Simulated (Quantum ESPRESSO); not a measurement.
# HoN: parallel and opposed starts

Wanted: the moments of HoN and the energy of each order that was tried.

Method: PBE; plane waves with SSSP 1.3 efficiency PBE potentials, no spin-orbit coupling, in Quantum ESPRESSO 7.5.

**1. The starting structure**

The structure is cubic, space group Fm-3m (No. 225). Conventional cell: a = 4.870 Å, b = 4.870 Å, c = 4.870 Å, α = 90.00°, β = 90.00°, γ = 90.00°. Ho has 6 N at 2.44 Å nearest. N has 6 Ho at 2.44 Å nearest. Farther neighbours and most contacts between anions are not listed.

Coordinates:

```cif
data_structure
_symmetry_space_group_name_H-M 'P 1'
_symmetry_Int_Tables_number 1
_cell_length_a 3.4436
_cell_length_b 3.4436
_cell_length_c 3.4436
_cell_angle_alpha 60.000
_cell_angle_beta 60.000
_cell_angle_gamma 60.000
_cell_volume 28.88
loop_
_atom_site_label
_atom_site_type_symbol
_atom_site_fract_x
_atom_site_fract_y
_atom_site_fract_z
_atom_site_occupancy
Ho1 Ho 0.00000 0.00000 0.00000 1
N2 N 0.50000 0.50000 0.50000 1
```

The cell comes from the Crystallography Open Database.

The settings of this session are cheaper than careful work needs (see the inputs), so it shows what such settings give, not the properties of the crystal.

**2. Run 1, typed as ferro +**

The signs are those of the starting moments on the seeded atoms, the atoms that are given a moment.

ASE passes magmoms on as starting_magnetization. pw.x reads values of 1 or more as Bohr magnetons; where all are smaller, it reads them as fractions of the valence charge.

pw.py reads:

```python
from ase import Atoms
from ase.calculators.espresso import Espresso, EspressoProfile

atoms = Atoms(['Ho', 'N'],
    cell=[[0.0, 2.435, 2.435],
         [2.435, 0.0, 2.435],
         [2.435, 2.435, 0.0]],
    scaled_positions=[[0.0, 0.0, 0.0],
         [0.5, 0.5, 0.5]],
    pbc=True,
    magmoms=[4.0, 0.0])
input_data = {
    'control': {'calculation': 'scf', 'prefix': 'pwscf', 'outdir': './tmp', 'disk_io': 'nowf'},
    'system': {'ecutwfc': 60.0, 'ecutrho': 480.0, 'nbnd': 22, 'occupations': 'smearing', 'smearing': 'fd', 'degauss': 0.00734986, 'nspin': 2},
    'electrons': {'conv_thr': 2e-06, 'electron_maxstep': 150, 'mixing_beta': 0.3},
}
atoms.calc = Espresso(
    profile=EspressoProfile(command='mpirun -n 2 pw.x -nk 2', pseudo_dir='pseudo'),
    pseudopotentials={'Ho': 'Ho.paw.z_21.atompaw.wentzcovitch.v1.2.upf', 'N': 'N.pbe-n-radius_5.UPF'},
    input_data=input_data,
    kpts=(8, 8, 8),
    koffset=(0, 0, 0))
atoms.get_potential_energy()
energy = atoms.calc.results['free_energy']
print(f'free energy: {energy:.6f} eV')
print('site moments (muB):', atoms.get_magnetic_moments().round(3))
```

espresso.pwi reads:

```
&CONTROL
   calculation      = 'scf'
   outdir           = './tmp'
   prefix           = 'pwscf'
   disk_io          = 'nowf'
   pseudo_dir       = 'pseudo'
/
&SYSTEM
   nbnd             = 22
   ecutwfc          = 60.0
   ecutrho          = 480.0
   occupations      = 'smearing'
   degauss          = 0.00734986
   smearing         = 'fd'
   nspin            = 2
   starting_magnetization(1) = 4.0
   starting_magnetization(2) = 0.0
   ntyp             = 2
   nat              = 2
   ibrav            = 0
/
&ELECTRONS
   electron_maxstep = 150
   conv_thr         = 2e-06
   mixing_beta      = 0.3
/
&IONS
/
&CELL
/
&FCP
/
&RISM
/
ATOMIC_SPECIES
Ho  164.93033 Ho.paw.z_21.atompaw.wentzcovitch.v1.2.upf
N  14.007 N.pbe-n-radius_5.UPF

K_POINTS automatic
8 8 8  0 0 0

CELL_PARAMETERS angstrom
0.00000000000000 2.43500000000000 2.43500000000000
2.43500000000000 0.00000000000000 2.43500000000000
2.43500000000000 2.43500000000000 0.00000000000000

ATOMIC_POSITIONS angstrom
Ho  0.0000000000 0.0000000000 0.0000000000  
N  2.4350000000 2.4350000000 2.4350000000
```

Launch:

```sh
$ OMP_NUM_THREADS=1 python3 pw.py > pw.log
```

The log of the run:

```text
free energy: -11564.701828 eV
site moments (muB): [3.843 0.123]

--- espresso.pwo ---
Program PWSCF v.7.5 starts

Warning: card &CELL ignored
Warning: card &FCP ignored
Warning: card &RISM ignored

     file Ho.paw.z_21.atompaw.wentzcovitch.v1.2.upf: wavefunction(s)  6S 0P 5D 0D 4F 0F renormalized
     Message from routine setup:
     using ibrav=0 with symmetry is DISCOURAGED, use correct ibrav instead

     K-points division:     npool     =       2
     Subspace diagonalization in iterative solution of the eigenvalue problem:

     G-vector sticks info
     --------------------
     sticks:   dense  smooth     PW     G-vecs:    dense   smooth      PW
     Sum        1393     691    211                34621    12051    2085

     Using Slab Decomposition

     bravais-lattice index     =            0
     lattice parameter (alat)  =       6.5075  a.u.
     unit-cell volume          =     194.8604 (a.u.)^3
     number of atoms/cell      =            2
     number of atomic types    =            2
     number of electrons       =        26.00
     number of Kohn-Sham states=           22
     kinetic-energy cutoff     =      60.0000  Ry
     charge density cutoff     =     480.0000  Ry
     scf convergence threshold =      2.0E-06
     mixing beta               =       0.3000
     number of iterations used =            8  plain     mixing
     Exchange-correlation= PBE
                           (   1   4   3   4   0   0   0)

     celldm(1)=   6.507480  celldm(2)=   0.000000  celldm(3)=   0.000000
     celldm(4)=   0.000000  celldm(5)=   0.000000  celldm(6)=   0.000000

     crystal axes: (cart. coord. in units of alat)
               a(1) = (   0.000000   0.707107   0.707107 )
               a(2) = (   0.707107   0.000000   0.707107 )
               a(3) = (   0.707107   0.707107   0.000000 )

     reciprocal axes: (cart. coord. in units 2 pi/alat)
               b(1) = ( -0.707107  0.707107  0.707107 )
               b(2) = (  0.707107 -0.707107  0.707107 )
               b(3) = (  0.707107  0.707107 -0.707107 )

     PseudoPot. # 1 for Ho read from file:
     Ho.paw.z_21.atompaw.wentzcovitch.v1.2.upf
     Pseudo is Projector augmented-wave + core cor, Zval = 21.0
     Generated using ATOMPAW code
     Shape of augmentation charge: BESSEL
     Using radial grid of 1114 points,  8 beta functions with:
                l(1) =   0
                l(2) =   0
                l(3) =   1
                l(4) =   1
                l(5) =   2
                l(6) =   2
                l(7) =   3
                l(8) =   3
     Q(r) pseudized with 0 coefficients

     PseudoPot. # 2 for N  read from file:
     N.pbe-n-radius_5.UPF
     Pseudo is Ultrasoft + core correction, Zval =  5.0
     Generated using "atomic" code by A. Dal Corso  v.5.1
     Using radial grid of 1085 points,  4 beta functions with:
                l(1) =   0
                l(2) =   0
                l(3) =   1
                l(4) =   1
     Q(r) pseudized with 0 coefficients

     atomic species   valence    mass     pseudopotential
     Ho               21.00   164.93033     Ho( 1.00)
     N                 5.00    14.00700     N ( 1.00)

     Starting magnetic structure
     atomic species   magnetization
     Ho              0.190
     N               0.000

     48 Sym. Ops., with inversion, found

   Cartesian axes

     site n.     atom                  positions (alat units)
         1        Ho     tau(   1) = (   0.0000000   0.0000000   0.0000000  )
         2        N      tau(   2) = (   0.7071068   0.7071068   0.7071068  )

     number of k points=    29  Fermi-Dirac smearing, width (Ry)=  0.0073
                       cart. coord. in units 2pi/alat
        k(    1) = (   0.0000000   0.0000000   0.0000000), wk =   0.0019531
        k(    2) = (   0.0883883   0.0883883  -0.0883883), wk =   0.0156250
        k(    3) = (   0.1767767   0.1767767  -0.1767767), wk =   0.0156250
        k(    4) = (   0.2651650   0.2651650  -0.2651650), wk =   0.0156250
        k(    5) = (  -0.3535534  -0.3535534   0.3535534), wk =   0.0078125
        [... 24 further k-points ...]

     Dense  grid:    34621 G-vectors     FFT dimensions: (  45,  45,  45)

     Smooth grid:    12051 G-vectors     FFT dimensions: (  36,  36,  36)

     Generating pointlists ...
     new r_m :   0.2917 (alat units)  1.8981 (a.u.) for type    1
     new r_m :   0.2917 (alat units)  1.8981 (a.u.) for type    2

     Initial potential from superposition of free atoms

     starting charge      25.9957, renormalised to      26.0000
     Starting wfcs are   36 randomized atomic wfcs
     Checking if some PAW data can be deallocated...

     Self-consistent Calculation

     iteration #  1     ecut=    60.00 Ry     beta= 0.30
     Davidson diagonalization with overlap
     ethr =  1.00E-02,  avg # of iterations =  5.8

     total energy              =    -849.79585288 Ry
     estimated scf accuracy    <       0.74680445 Ry

     total magnetization       =     4.02 Bohr mag/cell
     absolute magnetization    =     4.08 Bohr mag/cell

     iteration #  2     ecut=    60.00 Ry     beta= 0.30
     Davidson diagonalization with overlap
     ethr =  2.87E-03,  avg # of iterations =  1.9

     total energy              =    -849.46630748 Ry
     estimated scf accuracy    <       2.36223128 Ry

     total magnetization       =     2.41 Bohr mag/cell
     absolute magnetization    =     2.41 Bohr mag/cell

     iteration #  3     ecut=    60.00 Ry     beta= 0.30
     Davidson diagonalization with overlap
     ethr =  2.87E-03,  avg # of iterations =  1.4

     total energy              =    -849.97051869 Ry
     estimated scf accuracy    <       0.56292433 Ry

     total magnetization       =     4.37 Bohr mag/cell
     absolute magnetization    =     4.44 Bohr mag/cell

     [... further iterations left out ...]

     iteration # 12     ecut=    60.00 Ry     beta= 0.30
     Davidson diagonalization with overlap
     ethr =  1.90E-07,  avg # of iterations =  2.0

     total energy              =    -849.98998062 Ry
     estimated scf accuracy    <       0.00000257 Ry

     total magnetization       =     4.00 Bohr mag/cell
     absolute magnetization    =     4.01 Bohr mag/cell

     iteration # 13     ecut=    60.00 Ry     beta= 0.30
     Davidson diagonalization with overlap
     ethr =  9.87E-09,  avg # of iterations =  2.5

     total energy              =    -849.98997909 Ry
     estimated scf accuracy    <       0.00002896 Ry

     total magnetization       =     4.00 Bohr mag/cell
     absolute magnetization    =     4.01 Bohr mag/cell

     iteration # 14     ecut=    60.00 Ry     beta= 0.30
     Davidson diagonalization with overlap
     ethr =  9.87E-09,  avg # of iterations =  2.1

     total energy              =    -849.98998026 Ry
     estimated scf accuracy    <       0.00000248 Ry

     total magnetization       =     4.00 Bohr mag/cell
     absolute magnetization    =     4.01 Bohr mag/cell

     iteration # 15     ecut=    60.00 Ry     beta= 0.30
     Davidson diagonalization with overlap
     ethr =  9.53E-09,  avg # of iterations =  1.8

     Magnetic moment per site  (integrated on atomic sphere of radius R)
     atom   1 (R=0.292)  charge= 17.5757  magn=  3.8434
     atom   2 (R=0.292)  charge=  5.2282  magn=  0.1228

     End of self-consistent calculation

     [... lines left out ...]
     the Fermi energy is    15.7048 ev

!    total energy              =    -849.98998105 Ry
     estimated scf accuracy    <       0.00000013 Ry
     smearing contrib. (-TS)   =      -0.02734555 Ry
     internal energy E=F+TS    =    -849.96263551 Ry

     The total energy is F=E-TS. E is the sum of the following terms:
     one-electron contribution =    -168.77679350 Ry
     hartree contribution      =      97.11769328 Ry
     xc contribution           =     -36.03820187 Ry
     ewald contribution        =    -257.02469987 Ry
     one-center paw contrib.   =    -485.24063355 Ry

     total magnetization       =     4.00 Bohr mag/cell
     absolute magnetization    =     4.01 Bohr mag/cell

     convergence has been achieved in  15 iterations

=------------------------------------------------------------------------------=
   JOB DONE.
=------------------------------------------------------------------------------=
```

Run time: 50 s. Hardware: 2 MPI ranks of Intel Xeon at 2.60GHz (Ice Lake), shared host; peak memory 0.59 GiB; 99 s of CPU time.

Spin moment in the atom's sphere by atom:

```csv
atom,spin moment in the atom's sphere (μB)
Ho1,3.84
N2,0.12
```

Read from the output:

```
smearing term TS       : 0.3721 eV
magnetization          : 4.003 μB
absolute magnetization : 4.009 μB
final state            : ferromagnetic
```

**3. Run 2 (antiferro q=(0,1/2,1/2) +−)**

The cell is doubled to 4 atoms to hold this order. The wavevector q is in fractions of the reciprocal vectors of the crystal's primitive cell, as the cells of these inputs are built from it; moments change sign between cells as cos(2π q·R).

pw.py reads:

```python
from ase import Atoms
from ase.calculators.espresso import Espresso, EspressoProfile

atoms = Atoms(['Ho', 'Ho', 'N', 'N'],
    cell=[[0.0, 2.435, 2.435],
         [4.87, 0.0, 4.87],
         [4.87, 2.435, 2.435]],
    scaled_positions=[[0.0, 0.0, 0.0],
         [0.0, 0.5, 0.0],
         [0.5, 0.0, 0.5],
         [0.5, 0.5, 0.5]],
    pbc=True,
    magmoms=[4.0, -4.0, 0.0, 0.0])
input_data = {
    'control': {'calculation': 'scf', 'prefix': 'pwscf', 'outdir': './tmp', 'disk_io': 'nowf'},
    'system': {'ecutwfc': 60.0, 'ecutrho': 480.0, 'nbnd': 35, 'occupations': 'smearing', 'smearing': 'fd', 'degauss': 0.00734986, 'nspin': 2},
    'electrons': {'conv_thr': 4e-06, 'electron_maxstep': 150, 'mixing_beta': 0.3},
}
atoms.calc = Espresso(
    profile=EspressoProfile(command='mpirun -n 2 pw.x -nk 2', pseudo_dir='pseudo'),
    pseudopotentials={'Ho': 'Ho.paw.z_21.atompaw.wentzcovitch.v1.2.upf', 'N': 'N.pbe-n-radius_5.UPF'},
    input_data=input_data,
    kpts=(8, 4, 8),
    koffset=(0, 0, 0))
atoms.get_potential_energy()
energy = atoms.calc.results['free_energy']
print(f'free energy: {energy:.6f} eV')
print('site moments (muB):', atoms.get_magnetic_moments().round(3))
```

Launch:

```sh
$ OMP_NUM_THREADS=1 python3 pw.py > pw.log
```

The log of the run:

```text
     [... lines left out ...]
--- espresso.pwo ---
Program PWSCF v.7.5 starts
     [... lines left out ...]
     number of atoms/cell      =            4
     [... lines left out ...]
     number of electrons       =        52.00
     number of Kohn-Sham states=           35
     kinetic-energy cutoff     =      60.0000  Ry
     charge density cutoff     =     480.0000  Ry
     scf convergence threshold =      4.0E-06
     [... lines left out ...]
     16 Sym. Ops., with inversion, found
     [... lines left out ...]
     number of k points=    39  Fermi-Dirac smearing, width (Ry)=  0.0073
     [... lines left out ...]
     iteration # 93     ecut=    60.00 Ry     beta= 0.30
     [... lines left out ...]
[key lines of the parts left out:]
total energy              =   -1699.97810110 Ry
total magnetization       =    -0.04 Bohr mag/cell
```

It took 19 min on 2 MPI ranks; peak memory 1.1 GiB.

Residual by cycle:

cycle, log10 residual and a bar from the least value:
```
        1        1.9 ########################
        9        2.6 ############################
       18        2.5 ###########################
       26        2.6 ############################
       34        3.0 ##############################
       42        2.3 ##########################
       51        2.2 ##########################
       59        0.5 ################
       67       -0.7 #########
       75       -1.7 ###
       84       -1.1 ######
       92       -2.2
```

The run was cut off at its time limit.

After 92 cycles the residual stands at 0.0065.

**4. Run 3, typed as antiferro q=(0,0,1/2) +−**

The cell is doubled to 4 atoms to hold this order.

Edit pw.py of step 3 so:

```diff
@@ -5,8 +5,8 @@
     cell=[[0.0, 2.435, 2.435],
-         [4.87, 0.0, 4.87],
-         [4.87, 2.435, 2.435]],
+         [2.435, 0.0, 2.435],
+         [4.87, 4.87, 0.0]],
     scaled_positions=[[0.0, 0.0, 0.0],
-         [0.0, 0.5, 0.0],
-         [0.5, 0.0, 0.5],
-         [0.5, 0.5, 0.5]],
+         [0.0, 0.0, 0.5],
+         [0.5, 0.5, 0.25],
+         [0.5, 0.5, 0.75]],
     pbc=True,
@@ -22,3 +22,3 @@
     input_data=input_data,
-    kpts=(8, 4, 8),
+    kpts=(8, 8, 4),
     koffset=(0, 0, 0))
```

Launch:

```sh
$ OMP_NUM_THREADS=1 python3 pw.py > pw.log
```

The log of the run:

```text
     [... lines left out ...]
free energy: -23129.392559 eV
site moments (muB): [ 3.810e+00 -3.809e+00 -1.000e-03 -1.000e-03]
--- espresso.pwo ---
Program PWSCF v.7.5 starts
     [... lines left out ...]
     number of atoms/cell      =            4
     [... lines left out ...]
     number of electrons       =        52.00
     number of Kohn-Sham states=           35
     kinetic-energy cutoff     =      60.0000  Ry
     charge density cutoff     =     480.0000  Ry
     scf convergence threshold =      4.0E-06
     [... lines left out ...]
     12 Sym. Ops., with inversion, found
     [... lines left out ...]
     number of k points=    35  Fermi-Dirac smearing, width (Ry)=  0.0073
     [... lines left out ...]
     iteration # 64     ecut=    60.00 Ry     beta= 0.30
     [... lines left out ...]
     Magnetic moment per site  (integrated on atomic sphere of radius R)
     atom   1 (R=0.292)  charge= 17.5814  magn=  3.8105
     atom   2 (R=0.292)  charge= 17.5821  magn= -3.8091
     atom   3 (R=0.292)  charge=  5.2246  magn= -0.0014
     atom   4 (R=0.292)  charge=  5.2246  magn= -0.0014
     [... lines left out ...]
     the Fermi energy is    15.7931 ev
!    total energy              =   -1699.97914646 Ry
     estimated scf accuracy    <       0.00000287 Ry
     smearing contrib. (-TS)   =      -0.05639107 Ry
     [... lines left out ...]
     total magnetization       =     0.00 Bohr mag/cell
     absolute magnetization    =     7.70 Bohr mag/cell
     convergence has been achieved in  64 iterations
```

The job ended after 9.8 min (2 MPI ranks; peak memory 1.1 GiB).

Spin moment in the atom's sphere by atom:

```csv
atom,spin moment in the atom's sphere (μB)
Ho1,3.81
Ho2,-3.81
N3,0.00
N4,0.00
```

Read from the output:

- smearing term TS: 0.7672 eV
- magnetization: 0 μB
- absolute magnetization: 7.701 μB
- final state: antiferromagnetic

**5. Run 4, typed as no spin polarisation**

pw.py reads:

```python
from ase import Atoms
from ase.calculators.espresso import Espresso, EspressoProfile

atoms = Atoms(['Ho', 'N'],
    cell=[[0.0, 2.435, 2.435],
         [2.435, 0.0, 2.435],
         [2.435, 2.435, 0.0]],
    scaled_positions=[[0.0, 0.0, 0.0],
         [0.5, 0.5, 0.5]],
    pbc=True)
input_data = {
    'control': {'calculation': 'scf', 'prefix': 'pwscf', 'outdir': './tmp', 'disk_io': 'nowf'},
    'system': {'ecutwfc': 60.0, 'ecutrho': 480.0, 'nbnd': 20, 'occupations': 'smearing', 'smearing': 'fd', 'degauss': 0.00734986},
    'electrons': {'conv_thr': 2e-06, 'electron_maxstep': 150, 'mixing_beta': 0.3},
}
atoms.calc = Espresso(
    profile=EspressoProfile(command='mpirun -n 2 pw.x -nk 2', pseudo_dir='pseudo'),
    pseudopotentials={'Ho': 'Ho.paw.z_21.atompaw.wentzcovitch.v1.2.upf', 'N': 'N.pbe-n-radius_5.UPF'},
    input_data=input_data,
    kpts=(8, 8, 8),
    koffset=(0, 0, 0))
atoms.get_potential_energy()
energy = atoms.calc.results['free_energy']
print(f'free energy: {energy:.6f} eV')
```

Launch:

```sh
$ OMP_NUM_THREADS=1 python3 pw.py > pw.log
```

The log of the run:

```text
     [... lines left out ...]
free energy: -11562.543168 eV
--- espresso.pwo ---
Program PWSCF v.7.5 starts
     [... lines left out ...]
     number of atoms/cell      =            2
     [... lines left out ...]
     number of electrons       =        26.00
     number of Kohn-Sham states=           20
     kinetic-energy cutoff     =      60.0000  Ry
     charge density cutoff     =     480.0000  Ry
     scf convergence threshold =      2.0E-06
     [... lines left out ...]
     48 Sym. Ops., with inversion, found
     [... lines left out ...]
     number of k points=    29  Fermi-Dirac smearing, width (Ry)=  0.0073
     [... lines left out ...]
     iteration # 13     ecut=    60.00 Ry     beta= 0.30
     [... lines left out ...]
     the Fermi energy is    15.3360 ev
!    total energy              =    -849.83132248 Ry
     estimated scf accuracy    <       0.00000091 Ry
     smearing contrib. (-TS)   =      -0.04261528 Ry
     [... lines left out ...]
     convergence has been achieved in  13 iterations
```

Wall time 24 s (2 MPI ranks); peak memory 0.29 GiB.

Read from the output:

* smearing term TS: 0.5798 eV
* final state: non-magnetic (no spin polarisation)

**6. The states side by side**

An order is kept where moments of 0.15 μB or more survive with the typed signs; meshes match where a doubled cell samples the same k points as the first cell.

Orders:

```csv
start,final state,typed order kept,energy over the lowest (meV a seeded atom),largest site moment (μB),net moment (μB a cell of the first run),mesh matched,CPU time (s)
ferro +,ferromagnetic,yes,0,3.843,4.003,yes,98.87
"antiferro q=(0,0,1/2) +-",antiferromagnetic,yes,5.549,3.81,0,yes,1171
no spin polarisation,non-magnetic,-,2159,0,0,yes,47.93
```

**7. Outcome**

```yaml
lowest_state_found: ferromagnetic (from ferro +)
largest_site_moment: 3.84 μB
next_state_with_moments: antiferromagnetic, 5.55 meV a seeded atom higher
state_without_moments: 2159 meV a seeded atom higher
```

**Reading.** Forming the moments gains more than four times the spread of the orders, as local moments do. The smearing terms TS of the orders run from 372 to 384 meV a seeded atom, so the differences would change at a smaller width: an order with a larger TS is lowered more by the smearing. Only these 3 starts were compared; other wavevectors, canted and longer-period orders were not. 1 further start did not converge. Open 4f shells have many stationary orbital fillings, so the state need not be the lowest, and spin-only moments miss the orbital part. Without a U the 4f states are treated as itinerant, which they seldom are. Energies are free energies at an electronic temperature of 1160 K, which lowers moments and differences where the moments are itinerant.

[Logs and program files are shortened in this print: banners, set-up blocks, solver, clock and traceback lines can be left out without a mark of their own.]

[Logs are printed without paths, hosts, clocks, repeated set-up lines and the standing remarks that a program may print on its own settings, such as how far it seeks lower states.]

[Hosts, paths, dates, database ids (printed as entryN), source tags and the programs' standing remarks are cut or masked in the printed files.]

[Where a cell is said to come from a database of computed structures, the database is the Materials Project.]
